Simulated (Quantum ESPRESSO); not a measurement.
# SiC (Moissanite 3C): phonons by level of theory, part 2 of 6

Aim: how far do the phonons of SiC (Moissanite 3C) hang on the functional and the potentials?

Quantum ESPRESSO 7.5; DFT LDA, scalar-relativistic, plane waves, PseudoDojo norm-conserving pseudopotentials.

So far. Step 2 (A probe with smearing): A gap of 1.3 eV opens on this mesh, so the crystal is taken as an insulator; the start stands at -5.0 GPa. Step 4 (Self-consistent run for the response): The cell stands at -0.069 GPa, close enough for phonons.

**5. Zone-centre response**

At q = 0 one unit cell holds all displacements; symmetry groups them into irreducible representations that are solved one by one. The response to a field gives ε∞ and the Born charges, which polar modes need.

ph.in reads:

```
phonons
 &inputph
    prefix='x',
    outdir='./tmp',
    fildyn='g.dyn',
    tr2_ph=1.0d-18,
    epsil=.true.,
 /
0.000000000000 0.000000000000 0.000000000000
```

The run is started by

```console
$ OMP_NUM_THREADS=1 mpirun -n 4 ph.x -nk 4 -in ph.in > ph.out
```

The log of the run:

```text
[banners, grids, parts of the stress and lines that vanish by symmetry left out]
[banner, memory and clock lines left out]
Program PHONON v.7.5

     ./tmp/x.save/

     IMPORTANT: XC functional enforced from input :
     Exchange-correlation= PW
                           (   1   4   0   0   0   0   0)
     Any further DFT definition will be discarded
     Please, verify this is what you really want

     G-vector sticks info

     Reading collected, re-writing distributed wavefunctions in ./tmp/

     Number and degeneracy of irreps per q-point
       N         xq(1)         xq(2)         xq(3)   N irreps
       1   0.000000000   0.000000000   0.000000000       2
        3   3

     Calculation of q =    0.0000000   0.0000000   0.0000000

     phonons

     bravais-lattice index     =            0
     lattice parameter (alat)  =       5.7800  a.u.
     unit-cell volume          =     136.5430 (a.u.)^3
     number of atoms/cell      =            2
     number of atomic types    =            2
     kinetic-energy cut-off    =      82.0000  Ry
     charge density cut-off    =     328.0000  Ry
     convergence threshold     =      1.0E-18
     beta                      =       0.7000
     number of iterations used =            4
     Exchange-correlation= PW
                           (   1   4   0   0   0   0   0)

     celldm(1)=    5.78000  celldm(2)=    0.00000  celldm(3)=    0.00000
     celldm(4)=    0.00000  celldm(5)=    0.00000  celldm(6)=    0.00000

     crystal axes: (cart. coord. in units of alat)
               a(1) = ( -0.7071  0.0000  0.7071 )
               a(2) = (  0.0000  0.7071  0.7071 )
               a(3) = ( -0.7071  0.7071  0.0000 )

     reciprocal axes: (cart. coord. in units 2 pi/alat)
               b(1) = ( -0.7071 -0.7071  0.7071 )
               b(2) = (  0.7071  0.7071  0.7071 )
               b(3) = ( -0.7071  0.7071 -0.7071 )

     Atoms inside the unit cell:

     Cartesian axes

     site n.  atom      mass           positions (alat units)
        1  Si     28.0850   tau(    1) = (    0.00000    0.00000    0.00000  )
        2  C      12.0110   tau(    2) = (   -0.35355    0.35355    0.35355  )

     Computing dynamical matrix for
                    q = (   0.0000000   0.0000000   0.0000000 )

     25 Sym.Ops. (with q -> -q+G )

     G cutoff =  277.5686  (  13731 G-vectors)     FFT grid: ( 36, 36, 36)
     number of k points=    72
                       cart. coord. in units 2pi/alat
        k(    1) = (   0.0000000   0.0000000   0.0000000), wk =   0.0011574
        k(    2) = (  -0.0589256   0.0589256  -0.0589256), wk =   0.0092593
        k(    3) = (  -0.1178511   0.1178511  -0.1178511), wk =   0.0092593
        [... further k-points left out ...]

     PseudoPot. # 1 for Si read from file:
     ./pseudo/Si.upf
     Pseudo is Norm-conserving + core correction, Zval =  4.0
     Using radial grid of 1510 points,  6 beta functions with:
                l(1) =   0
                l(2) =   0
                l(3) =   1
                l(4) =   1
                l(5) =   2
                l(6) =   2

     PseudoPot. # 2 for C  read from file:
     ./pseudo/C.upf
     Pseudo is Norm-conserving + core correction, Zval =  4.0
     Using radial grid of 1234 points,  4 beta functions with:
                l(1) =   0
                l(2) =   0
                l(3) =   1
                l(4) =   1

     Mode symmetry, T_d (-43m)  point group:

     Electric field:
     Dielectric constant
     Born effective charges as d Force / d E

     Atomic displacements:
     There are    2 irreducible representations

     Representation     1      3 modes -  To be done

     Representation     2      3 modes -  To be done

     Alpha used in Ewald sum =   2.8000

     Electric Fields Calculation

      iter #   1   av.it.:   6.8
      thresh= 1.000E-02 alpha_mix =  0.700 |ddv_scf|^2 =  7.689E-08

      iter #   2   av.it.:  11.5
      thresh= 2.773E-05 alpha_mix =  0.700 |ddv_scf|^2 =  7.601E-10

      iter #   3   av.it.:  11.8
      thresh= 2.757E-06 alpha_mix =  0.700 |ddv_scf|^2 =  4.045E-11

      iter #   4   av.it.:  11.9
      thresh= 6.360E-07 alpha_mix =  0.700 |ddv_scf|^2 =  2.775E-13

      iter #   5   av.it.:  11.2
      thresh= 5.267E-08 alpha_mix =  0.700 |ddv_scf|^2 =  3.792E-15

      iter #   6   av.it.:  11.1
      thresh= 6.158E-09 alpha_mix =  0.700 |ddv_scf|^2 =  5.982E-17

      iter #   7   av.it.:  11.7
      thresh= 7.734E-10 alpha_mix =  0.700 |ddv_scf|^2 =  1.742E-20

     End of electric fields calculation

          Dielectric constant in cartesian axis

          (       6.878969137      -0.000000000      -0.000000000 )
          (      -0.000000000       6.878969137       0.000000000 )
          (      -0.000000000      -0.000000000       6.878969137 )

          Effective charges (d Force / dE) in cartesian axis without acoustic sum rule applied (asr)

           atom    1  Si    Mean Z*:        2.72194
      Ex  (        2.72194        0.00000       -0.00000 )
      Ey  (        0.00000        2.72194        0.00000 )
      Ez  (       -0.00000        0.00000        2.72194 )
           atom    2  C     Mean Z*:       -2.72340
      Ex  (       -2.72340        0.00000        0.00000 )
      Ey  (       -0.00000       -2.72340       -0.00000 )
      Ez  (        0.00000       -0.00000       -2.72340 )

          Effective charges Sum: Mean:       -0.00146
             -0.00146       -0.00000        0.00000
              0.00000       -0.00146       -0.00000
              0.00000       -0.00000       -0.00146

          Effective charges (d Force / dE) in cartesian axis with asr applied:
           atom    1  Si    Mean Z*:        2.72267
      E*x (        2.72267       -0.00000       -0.00000 )
      E*y (        0.00000        2.72267        0.00000 )
      E*z (       -0.00000        0.00000        2.72267 )
           atom    2  C     Mean Z*:       -2.72267
      E*x (       -2.72267        0.00000        0.00000 )
      E*y (       -0.00000       -2.72267       -0.00000 )
      E*z (        0.00000       -0.00000       -2.72267 )

     Representation #   1 modes #   1   2   3

     Self-consistent Calculation

      iter #   1   av.it.:   7.3
      thresh= 1.000E-02 alpha_mix =  0.700 |ddv_scf|^2 =  2.144E-07

      iter #   2   av.it.:  11.8
      thresh= 4.630E-05 alpha_mix =  0.700 |ddv_scf|^2 =  2.194E-09

      iter #   3   av.it.:  12.0
      thresh= 4.684E-06 alpha_mix =  0.700 |ddv_scf|^2 =  4.776E-11

      iter #   4   av.it.:  12.0
      thresh= 6.911E-07 alpha_mix =  0.700 |ddv_scf|^2 =  2.469E-13

      iter #   5   av.it.:  11.6
      thresh= 4.969E-08 alpha_mix =  0.700 |ddv_scf|^2 =  5.027E-15

      iter #   6   av.it.:  11.7
      thresh= 7.090E-09 alpha_mix =  0.700 |ddv_scf|^2 =  2.789E-17

      iter #   7   av.it.:  11.7
      thresh= 5.281E-10 alpha_mix =  0.700 |ddv_scf|^2 =  1.616E-19

     End of self-consistent calculation

     Convergence has been achieved

     Representation #   2 modes #   4   5   6

     Self-consistent Calculation

      iter #   1   av.it.:   5.9
      thresh= 1.000E-02 alpha_mix =  0.700 |ddv_scf|^2 =  6.229E-09

      iter #   2   av.it.:  11.8
      thresh= 7.893E-06 alpha_mix =  0.700 |ddv_scf|^2 =  2.873E-10

      iter #   3   av.it.:  11.7
      thresh= 1.695E-06 alpha_mix =  0.700 |ddv_scf|^2 =  1.031E-11

      iter #   4   av.it.:  11.9
      thresh= 3.212E-07 alpha_mix =  0.700 |ddv_scf|^2 =  6.697E-14

      iter #   5   av.it.:  12.0
      thresh= 2.588E-08 alpha_mix =  0.700 |ddv_scf|^2 =  1.742E-15

      iter #   6   av.it.:  12.2
      thresh= 4.173E-09 alpha_mix =  0.700 |ddv_scf|^2 =  5.137E-18

      iter #   7   av.it.:  11.7
      thresh= 2.266E-10 alpha_mix =  0.700 |ddv_scf|^2 =  1.600E-19

     End of self-consistent calculation

     Convergence has been achieved

     Number of q in the star =    1
     List of q in the star:
          1   0.000000000   0.000000000   0.000000000

          Dielectric constant in cartesian axis

          (       6.878969137      -0.000000000      -0.000000000 )
          (      -0.000000000       6.878969137       0.000000000 )
          (      -0.000000000      -0.000000000       6.878969137 )

          Effective charges (d Force / dE) in cartesian axis without acoustic sum rule applied (asr)

           atom    1  Si    Mean Z*:        2.72194
      Ex  (        2.72194        0.00000       -0.00000 )
      Ey  (        0.00000        2.72194        0.00000 )
      Ez  (       -0.00000        0.00000        2.72194 )
           atom    2  C     Mean Z*:       -2.72340
      Ex  (       -2.72340        0.00000        0.00000 )
      Ey  (       -0.00000       -2.72340       -0.00000 )
      Ez  (        0.00000       -0.00000       -2.72340 )

          Effective charges Sum: Mean:       -0.00146
             -0.00146       -0.00000        0.00000
              0.00000       -0.00146       -0.00000
              0.00000       -0.00000       -0.00146

          Effective charges (d Force / dE) in cartesian axis with asr applied:
           atom    1  Si    Mean Z*:        2.72267
      E*x (        2.72267       -0.00000       -0.00000 )
      E*y (        0.00000        2.72267        0.00000 )
      E*z (       -0.00000        0.00000        2.72267 )
           atom    2  C     Mean Z*:       -2.72267
      E*x (       -2.72267        0.00000        0.00000 )
      E*y (       -0.00000       -2.72267       -0.00000 )
      E*z (        0.00000       -0.00000       -2.72267 )

     Diagonalizing the dynamical matrix

     q = (    0.000000000   0.000000000   0.000000000 )

 **************************************************************************
     freq (    1) =       0.018980 [THz] =       0.633097 [cm-1]
     freq (    2) =       0.018980 [THz] =       0.633097 [cm-1]
     freq (    3) =       0.018980 [THz] =       0.633097 [cm-1]
     freq (    4) =      23.926911 [THz] =     798.115855 [cm-1]
     freq (    5) =      23.926911 [THz] =     798.115855 [cm-1]
     freq (    6) =      23.926911 [THz] =     798.115855 [cm-1]
 **************************************************************************

     Mode symmetry, T_d (-43m)  point group:

     freq (   1-   3) =          0.6  [cm-1]   --> T_2  G_15 P_4   I+R
     freq (   4-   6) =        798.1  [cm-1]   --> T_2  G_15 P_4   I+R
```

It took 61 s on 4 MPI ranks of Arm Neoverse V1, shared host; 4.1 min of CPU time.

Numbers from this step:

```
miss of the charge sum rule                                       : 0.001460 e
largest acoustic frequency at the zone centre before the sum rule : 0.63 cm⁻¹
highest optical zone-centre mode (no LO-TO term)                  : 798.1 cm⁻¹
lowest optical zone-centre mode                                   : 798.1 cm⁻¹
mean high-frequency dielectric constant                           : 6.879
largest Born charge in size (third of the trace)                  : 2.723 e
```

Born charge (rows field, columns displacement), before the sum rule (e), principal values of the symmetric part by kind of site:

| atom | atoms with these values | low | middle | high | mean |
| --- | --- | --- | --- | --- | --- |
| Si1 | 1 | 2.72 | 2.72 | 2.72 | 2.72 |
| C2 | 1 | -2.72 | -2.72 | -2.72 | -2.72 |

In full for Si1:

```
2.72 0.00 0.00
0.00 2.72 0.00
0.00 0.00 2.72
```

High-frequency dielectric tensor:

```
6.88 0.00 0.00
0.00 6.88 0.00
0.00 0.00 6.88
```

The acoustic modes at Γ come out as far as 0.6 cm⁻¹ from zero, where they should vanish, a small numerical error; the Born charges miss their sum rule by 0.0015 e, which is good.

**6. Modes with the sum rule**

A rigid shift of the crystal must cost nothing, but grids and finite bases break this; the acoustic sum rule is imposed before the matrix is diagonalised again. With Born charges the intensities follow, and the static dielectric tensor.

dynmat.in reads:

```
 &input
    fildyn='g.dyn',
    asr='simple',
    fileig='dynmat.eig',
    lperm=.true.,
 /
```

The run is started by

```console
$ dynmat.x -in dynmat.in > dynmat.out
```

The log of the run:

```text
[banner, memory and clock lines left out]
Program DYNMAT v.7.5

     Reading Dynamical Matrix from file g.dyn
     ...Force constants read
     ...epsilon and Z* read
     A direction for q was not specified:TO-LO splitting will be absent

     Polarizability (A^3 units)
     multiply by 0.337877 for Clausius-Mossotti correction
         9.465948   -0.000000   -0.000000
        -0.000000    9.465948   -0.000000
        -0.000000    0.000000    9.465948

     IR activities are in (D/A)^2/amu units

# mode   [cm-1]    [THz]      IR
    1     -0.00   -0.0000    0.0000
    2      0.00    0.0000    0.0000
    3      0.00    0.0000    0.0000
    4    798.11   23.9269   20.3285
    5    798.11   23.9269   20.3285
    6    798.11   23.9269   20.3285

Electronic dielectric permittivity tensor (relative, adimensional)
         6.878969   -0.000000   -0.000000
        -0.000000    6.878969   -0.000000
        -0.000000    0.000000    6.878969

 ... with zone-center polar mode contributions
        10.242960    0.000000    0.000000
         0.000000   10.242960   -0.000000
         0.000000   -0.000000   10.242960
```

Elapsed: 0.45 s, on 1 thread.

Numbers from this step:

```yaml
mean_static_dielectric_constant: 10.24
```

Unit eigenvectors of the mass-weighted matrix after the sum rule; no LO-TO term. Modes at Γ, with each element's share of the kinetic energy:

| mode | frequency (cm⁻¹) | symmetry | Si % | C % |
| --- | --- | --- | --- | --- |
| 1 | 0.0 | acoustic | 70 | 30 |
| 2 | 0.0 | acoustic | 70 | 30 |
| 3 | 0.0 | acoustic | 70 | 30 |
| 4 | 798.1 | T2 | 30 | 70 |
| 5 | 798.1 | T2 | 30 | 70 |
| 6 | 798.1 | T2 | 30 | 70 |

Displacements in mode 4 (798.1 cm⁻¹), the largest set to 1:
```
Si1  0.00 -0.43  0.00
C2   0.00  1.00  0.00
```

Degenerate modes summed, no LO-TO term. Lines of the infrared spectrum (strongest = 100):

| position (cm⁻¹) | lines merged | label | IR intensity, relative |
| --- | --- | --- | --- |
| 798 | 3 | T2 | 100 |

Static dielectric tensor (ions relaxed, fixed cell):

```
10.24  0.00  0.00
 0.00 10.24  0.00
 0.00  0.00 10.24
```

The rule moves no optical mode by more than 0.1 cm⁻¹.

**7. Modes along a direction of q (1 0 0)**

A longitudinal polar mode sets up a macroscopic field that stiffens it; the term hangs on the direction from which q goes to zero.

dynmat.in reads:

```
 &input
    fildyn='g.dyn',
    asr='simple',
    fileig='dynmat.eig',
    q(1)=1.0,
    q(2)=0.0,
    q(3)=0.0,
 /
```

The run is started by

```console
$ dynmat.x -in dynmat.in > dynmat.out
```

The log of the run:

```text
[banner, memory and clock lines left out]
Program DYNMAT v.7.5

     Reading Dynamical Matrix from file g.dyn
     ...Force constants read
     ...epsilon and Z* read

     Polarizability (A^3 units)
     multiply by 0.337877 for Clausius-Mossotti correction
         9.465948   -0.000000   -0.000000
        -0.000000    9.465948   -0.000000
        -0.000000    0.000000    9.465948

     IR activities are in (D/A)^2/amu units

# mode   [cm-1]    [THz]      IR
    1     -0.00   -0.0000    0.0000
    2     -0.00   -0.0000    0.0000
    3      0.00    0.0000    0.0000
    4    798.11   23.9269   20.3285
    5    798.11   23.9269   20.3285
    6    973.90   29.1969   20.3285
```

The job ended after 0.45 s (1 thread).

Read from the output:

```yaml
highest_mode_moved_by_the_lo_to_term: 973.9 cm⁻¹
```

Zone-centre frequencies as printed; negative means imaginary. Modes:

| mode | frequency (cm⁻¹) |
| --- | --- |
| 1 | 0 |
| 2 | 0 |
| 3 | 0 |
| 4 | 798.1 |
| 5 | 798.1 |
| 6 | 973.9 |

The field moves one mode, from 798 to 974 cm⁻¹; the others stay.

**8. Relaxation, PBE, PseudoDojo NC**

Each level has its own equilibrium cell, and frequencies belong to that cell.

The potential files change with the level, under the same file names as before.

This step: DFT PBE, scalar-relativistic, plane waves, PseudoDojo norm-conserving pseudopotentials (Quantum ESPRESSO 7.5).

relax.in reads:

```
 &control
    calculation='vc-relax',
    prefix='x',
    outdir='./tmp',
    pseudo_dir='./pseudo',
    tprnfor=.true.,
    tstress=.true.,
    forc_conv_thr=2.0d-05,
    etot_conv_thr=1.0d-07,
    nstep=40,
 /
 &system
    ibrav=0,
    nat=2,
    ntyp=2,
    ecutwfc=98,
    occupations='fixed',
    nbnd=6,
 /
 &electrons
    conv_thr=1.0d-11,
    mixing_beta=0.7,
    electron_maxstep=100,
 /
 &ions
 /
 &cell
    press_conv_thr=0.2,
 /
ATOMIC_SPECIES
 Si     28.0850  Si.upf
 C      12.0110  C.upf
CELL_PARAMETERS angstrom
    -2.162789554    0.000000000    2.162789554
     0.000000000    2.162789554    2.162789554
    -2.162789554    2.162789554    0.000000000
ATOMIC_POSITIONS crystal
 Si     0.000000000   0.000000000   0.000000000
 C      0.250000000   0.250000000   0.250000000
K_POINTS automatic
 12 12 12 0 0 0
```

The run is started by

```console
$ OMP_NUM_THREADS=1 mpirun -n 4 pw.x -nk 4 -in relax.in > relax.out
```

The log of the run:

```text
[banners, grids, parts of the stress and lines that vanish by symmetry left out]
[banner, memory and clock lines left out]
Program PWSCF v.7.5

[...]
kinetic-energy cutoff     =      98.0000  Ry
     charge density cutoff     =     392.0000  Ry
     scf convergence threshold =      1.0E-11
[...]
energy convergence thresh.=      1.0E-07
     force convergence thresh. =      2.0E-05
     press convergence thresh. =      2.0E-01
     Exchange-correlation= PBE
                           (   1   4   3   4   0   0   0)
[...]
24 Sym. Ops. (no inversion) found
[...]
number of k points=    72
[...]
c_bands:  1 eigenvalues not converged
[...]
End of self-consistent calculation
[...]
highest occupied, lowest unoccupied level (ev):     9.7784   11.1208
!    total energy              =     -20.53889754 Ry
[...]
(   1   4   3   4   0   0   0)
[...]
24 Sym. Ops. (no inversion) found
[...]
number of k points=    72
[...]
c_bands:  1 eigenvalues not converged
     c_bands:  1 eigenvalues not converged
     c_bands:  1 eigenvalues not converged
[...]
c_bands:  1 eigenvalues not converged
[...]
c_bands:  1 eigenvalues not converged
[...]
End of self-consistent calculation
[...]
highest occupied, lowest unoccupied level (ev):     9.3062   10.6823
!    total energy              =     -20.54036272 Ry
[...]
convergence has been achieved in  22 iterations
[...]
atom    1 type  1   force =     0.00000000    0.00000000    0.00000000
     atom    2 type  2   force =     0.00000000    0.00000000    0.00000000
     Total force =     0.000000     Total SCF correction =     0.000000
[...]
total   stress  (Ry/bohr**3)                   (kbar)     P=       -0.00
[...]
XML data file, charge density, pseudopotentials, collected wavefunctions
```

The job ended after 36 s (4 MPI ranks; 2.4 min of CPU time).

Relaxation path:

| step | energy less that of the first step (eV) | largest force (eV/Å) | pressure (GPa) | volume (Å³) |
| --- | --- | --- | --- | --- |
| 1 | 0.0000 | 0.0000 | 8.53 | 20.23 |
| 2 | -0.0195 | 0.0000 | -1.20 | 21.13 |
| 3 | -0.0199 | 0.0000 | -0.06 | 21.01 |
| 4 | -0.0199 | 0.0000 | 0.00 | 21.01 |
| 5 | -0.0199 | 0.0000 | 0.00 | 21.01 |

| conventional cell, symmetrised | before | after | change |
| --- | --- | --- | --- |
| a (Å) | 4.326 | 4.380 | +1.3 % |
| b (Å) | 4.326 | 4.380 | +1.3 % |
| c (Å) | 4.326 | 4.380 | +1.3 % |
| volume (Å³/atom) | 10.12 | 10.50 | +3.8 % |

The relaxed structure:

```
CELL_PARAMETERS angstrom
-2.18996 0.00000 2.18996
0.00000 2.18996 2.18996
-2.18996 2.18996 0.00000
ATOMIC_POSITIONS crystal
Si 0.00000 0.00000 0.00000
C 0.25000 0.25000 0.25000
```

Read from the output:

| Item | Value |
| --- | --- |
| volume per atom | 10.50 Å³ |
| pressure | 0 GPa |
| gap on the k-mesh | 1.376 eV |

The volume changes by +3.8 % from the cell with which this run began.

[end of part 2 of 6]

[Host names and launcher messages were left out of these logs when they were recorded.]

[Logs are printed without paths, hosts, clocks, repeated set-up lines and the standing remarks that a program may print on its own settings, such as how far it seeks lower states.]

[Hosts, paths, dates, database ids (printed as entryN), source tags and the programs' standing remarks are cut or masked in the printed files.]
